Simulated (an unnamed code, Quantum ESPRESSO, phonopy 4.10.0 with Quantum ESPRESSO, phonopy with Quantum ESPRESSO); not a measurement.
# Sn (I4_1/amd): what a setting does to phonons from forces, part 2 of 2

Wanted: convergence of finite-displacement phonons of Sn (I4_1/amd).

Quantum ESPRESSO 7.5; DFT LDA, scalar-relativistic, plane waves, PseudoDojo norm-conserving pseudopotentials (first level; the others are named where they enter).

So far, highest optical zone-centre mode (no LO-TO term) (cm⁻¹): step 5 (force constants by phonopy, k mesh 5×5×5) 110; step 7 (k-mesh 7×7×7) 113; step 10 (k-mesh 10×10×10) 118.

## Step 12: Forces on displaced atoms, k mesh 14×14×14

No relaxation ended before, so this is the starting cell.

forces.py reads:

```python
import os
import numpy as np
from ase.io import read, write
from ase.calculators.espresso import Espresso, EspressoProfile
from glob import glob

def calculator(label):
    return Espresso(profile=EspressoProfile(command='mpirun -n 4 pw.x -nk 4', pseudo_dir=os.path.abspath('pseudo')), directory=label,
                    pseudopotentials={'Sn': 'Sn.upf'}, kpts=(14, 14, 14),
                    input_data=dict(ecutwfc=64.0, ecutrho=256.0, occupations='smearing', smearing='fd', degauss=0.00735, conv_thr=1e-10,
                                    mixing_beta=0.7, electron_maxstep=200, tprnfor=True, tstress=False))

forces = []
for name in sorted(glob('POSCAR-*')):
    atoms = read(name, format='vasp')
    atoms.calc = calculator(name.replace('POSCAR', 'disp'))
    forces.append(atoms.get_forces())
    print(name, 'energy', round(atoms.get_potential_energy(), 6), 'eV  largest force', round(float(abs(forces[-1]).max()), 5), 'eV/A', flush=True)
np.save('forces.npy', np.array(forces))
```

POSCAR reads:

```
Sn
 1.0000000000000000
    -2.9401404552999999    2.9401404552999999    1.5993019889000000
     2.9401404552999999   -2.9401404552999999    1.5993019889000000
     2.9401404552999999    2.9401404552999999   -1.5993019889000000
 Sn 
   2
Direct
  0.7500000000000000  0.2500000000000001  0.5000000000000000
 -0.0000000000000000  0.0000000000000000  0.0000000000000000
```

displace.py reads:

```python
import phonopy
from phonopy.interface.calculator import read_crystal_structure, write_supercells_with_displacements

cell, info = read_crystal_structure('POSCAR', interface_mode='vasp')
ph = phonopy.Phonopy(cell, supercell_matrix=[1, 1, 1], primitive_matrix='P')
ph.generate_displacements(distance=0.02)
write_supercells_with_displacements('vasp', ph.supercell, ph.supercells_with_displacements)
ph.save('phonopy_disp.yaml')
print(len(ph.supercells_with_displacements), 'displaced supercells of', len(ph.supercell), 'atoms')
```

On the command line:

```console
$ python displace.py
$ python forces.py
```

Output:

```text
POSCAR-001 energy -4276.464054 eV  largest force 0.04006 eV/A
```

The largest force component is 0.040 eV/Å.

## Step 13: Force constants by phonopy, k mesh 14×14×14

phonons.py reads:

```python
import numpy as np
import phonopy

ph = phonopy.load('phonopy_disp.yaml', produce_fc=False, is_nac=False)
f = np.load('forces.npy')
ph.forces = f - f.mean(axis=1, keepdims=True)
ph.produce_force_constants()
ph.symmetrize_force_constants()
ph.run_qpoints([[0, 0, 0]])
print('THz', np.round(ph.qpoints.frequencies[0], 3))
ph.set_irreps([0, 0, 0], degeneracy_tolerance=0.05)
ph.show_irreps()
```

On the command line:

```console
$ python phonons.py
```

Output:

```text
THz [-0.     0.     0.     1.269  3.511  3.511]

-------------------------------
  Irreducible representations
-------------------------------
q-point: [0. 0. 0.]
Point group: 4/mmm
Point group at q-point: 4/mmm

Original rotation matrices:

     1         2         3         4         5         6
 --------  --------  --------  --------  --------  --------
  1  0  0   0  1  0   0  1 -1   1  0 -1  -1  0  0   0 -1  0
  0  1  0   0  1 -1   1  0 -1   1  0  0  -1  0  1  -1  0  0
  0  0  1  -1  1  0   0  0 -1   1 -1  0  -1  1  0   0  0 -1

     7         8         9        10        11        12
 --------  --------  --------  --------  --------  --------
[...]
13        14        15        16
 --------  --------  --------  --------
  1  0  0   0  1  0   0  1 -1   1  0 -1
  1  0 -1   1  0  0   0  1  0   0  1 -1
  1 -1  0   0  0  1  -1  1  0   0  0 -1

Transformation matrix:

-0.500  0.500  0.500
 0.500 -0.500  0.500
 0.500  0.500 -0.500

Rotation matrices after transformation matrix:

     E        C4        C2        C4        C2'      C2''
 --------  --------  --------  --------  --------  --------
[...]
C2'      C2''        i        S4        sgh       S4
 --------  --------  --------  --------  --------  --------
[...]
0  1  0   1  0  0   0 -1  0  -1  0  0   0  1  0   1  0  0
  0  0 -1   0  0 -1   0  0 -1   0  0 -1   0  0 -1   0  0 -1

    sgv       sgd       sgv       sgd
 --------  --------  --------  --------
 -1  0  0   0  1  0   1  0  0   0 -1  0
  0  1  0   1  0  0   0 -1  0  -1  0  0
  0  0  1   0  0  1   0  0  1   0  0  1

Character table:

  1 (  -0.000): Not found. Try adjusting tolerance value in IRREPS.
    ( 3,   0.0) ( 1,   0.0) ( 1, 180.0) ( 1,   0.0) ( 1, 180.0) ( 1, 180.0)
    ( 1, 180.0) ( 1, 180.0) ( 3, 180.0) ( 1, 180.0) ( 1,   0.0) ( 1, 180.0)
    ( 1,   0.0) ( 1,   0.0) ( 1,   0.0) ( 1,   0.0)

  4 (   1.269): B1g
    ( 1,   0.0) ( 1, 180.0) ( 1,   0.0) ( 1, 180.0) ( 1,   0.0) ( 1, 180.0)
    ( 1,   0.0) ( 1, 180.0) ( 1,   0.0) ( 1, 180.0) ( 1,   0.0) ( 1, 180.0)
    ( 1,   0.0) ( 1, 180.0) ( 1,   0.0) ( 1, 180.0)

  5 (   3.511): Eg
    ( 2,   0.0) ( 0,   0.0) ( 2, 180.0) ( 0,   0.0) ( 0,   0.0) ( 0,   0.0)
    ( 0,   0.0) ( 0,   0.0) ( 2,   0.0) ( 0,   0.0) ( 2, 180.0) ( 0,   0.0)
    ( 0,   0.0) ( 0,   0.0) ( 0,   0.0) ( 0,   0.0)
```

The highest optical mode goes from 110 cm⁻¹ in the first run to 117 cm⁻¹ in the same cell.

## Step 14: Side by side: Quantum ESPRESSO LDA PseudoDojo 64, k 5x5x5 and Quantum ESPRESSO LDA PseudoDojo 64, k 14x14x14

Modes are paired by rank here, not by symmetry.

Numbers from this step:

```yaml
root_mean_square_difference: 8.06 cm⁻¹
largest_difference: 9.73 cm⁻¹
```

Mode numbers are those of the first run; the acoustic modes at Γ are left out. Frequencies side by side, by row:

```
q (reciprocal lattice)  mode  Quantum ESPRESSO LDA PseudoDojo 64, k 5x5x5 (cm⁻¹)  Quantum ESPRESSO LDA PseudoDojo 64, k 14x14x14 (cm⁻¹)
                 0 0 0     4                                               52.05                                                  42.32
                 0 0 0     5                                                 110                                                  117.1
                 0 0 0     6                                                 110                                                  117.1
```

The largest difference on the solved modes is 9.7 cm⁻¹, 8.8 % of the first level's highest frequency, between 52 and 42 cm⁻¹ as paired by rank.

## Step 15: The ladder

Results are set side by side.

Optical modes at the zone centre, no LO-TO term. Levels:

```
                                         level  volume (Å³/atom)  highest (cm⁻¹)  median (cm⁻¹)  lowest optical (cm⁻¹)  imaginary modes
   Quantum ESPRESSO LDA PseudoDojo 64, k 5x5x5             27.65             110            110                     52                0
   Quantum ESPRESSO LDA PseudoDojo 64, k 7x7x7             27.65           112.8          112.8                   34.2                0
Quantum ESPRESSO LDA PseudoDojo 64, k 10x10x10             27.65           118.2          118.2                     44                0
Quantum ESPRESSO LDA PseudoDojo 64, k 14x14x14             27.65           117.1          117.1                   42.3                0
```

The highest mode spans 110.0 to 118.2 cm⁻¹ over the rows.

## Step 16: Outcome

```yaml
highest_and_lowest_optical_mode_quantum_espresso_lda_pseudodojo_64_k_5x5x5: 110 and 52 cm⁻¹
highest_and_lowest_optical_mode_quantum_espresso_lda_pseudodojo_64_k_7x7x7: 113 and 34 cm⁻¹
highest_and_lowest_optical_mode_quantum_espresso_lda_pseudodojo_64_k_10x10x10: 118 and 44 cm⁻¹
highest_and_lowest_optical_mode_quantum_espresso_lda_pseudodojo_64_k_14x14x14: 117 and 42 cm⁻¹
highest_optical_zone_centre_mode_no_lo_to_term_first_level: 110.0 cm⁻¹
```

No other member stays within 1 cm⁻¹ of the first run. With Quantum ESPRESSO LDA the optical modes of Sn at the zone centre run from 52 to 110 cm⁻¹, so it is stable at Γ. No row of the table has an imaginary mode at the zone centre; other wavevectors were not solved. Against the first run, k 10x10x10 comes nearest (8.1 cm⁻¹ at most) and k 7x7x7 is farthest (17.9 cm⁻¹). The first run is the reference of this series, not a converged limit; all members share the starting cell, since no relaxation ended. These are harmonic frequencies in the cell as listed, which was not relaxed: anharmonic shifts and linewidths are left out, and soft modes can hang on that cell. In a metal the frequencies hang on the k mesh and the smearing, most of all near Kohn anomalies. The unnamed code's run uses PAW files made for PBE under another functional. The structure comes from a database and need not be the phase that is stable at ambient conditions.

[Host names and launcher messages were left out of these logs when they were recorded.]

[Logs are printed without paths, hosts, clocks, repeated set-up lines and the standing remarks that a program may print on its own settings, such as how far it seeks lower states.]

[Hosts, paths, dates, database ids (printed as entryN), source tags and the programs' standing remarks are cut or masked in the printed files.]
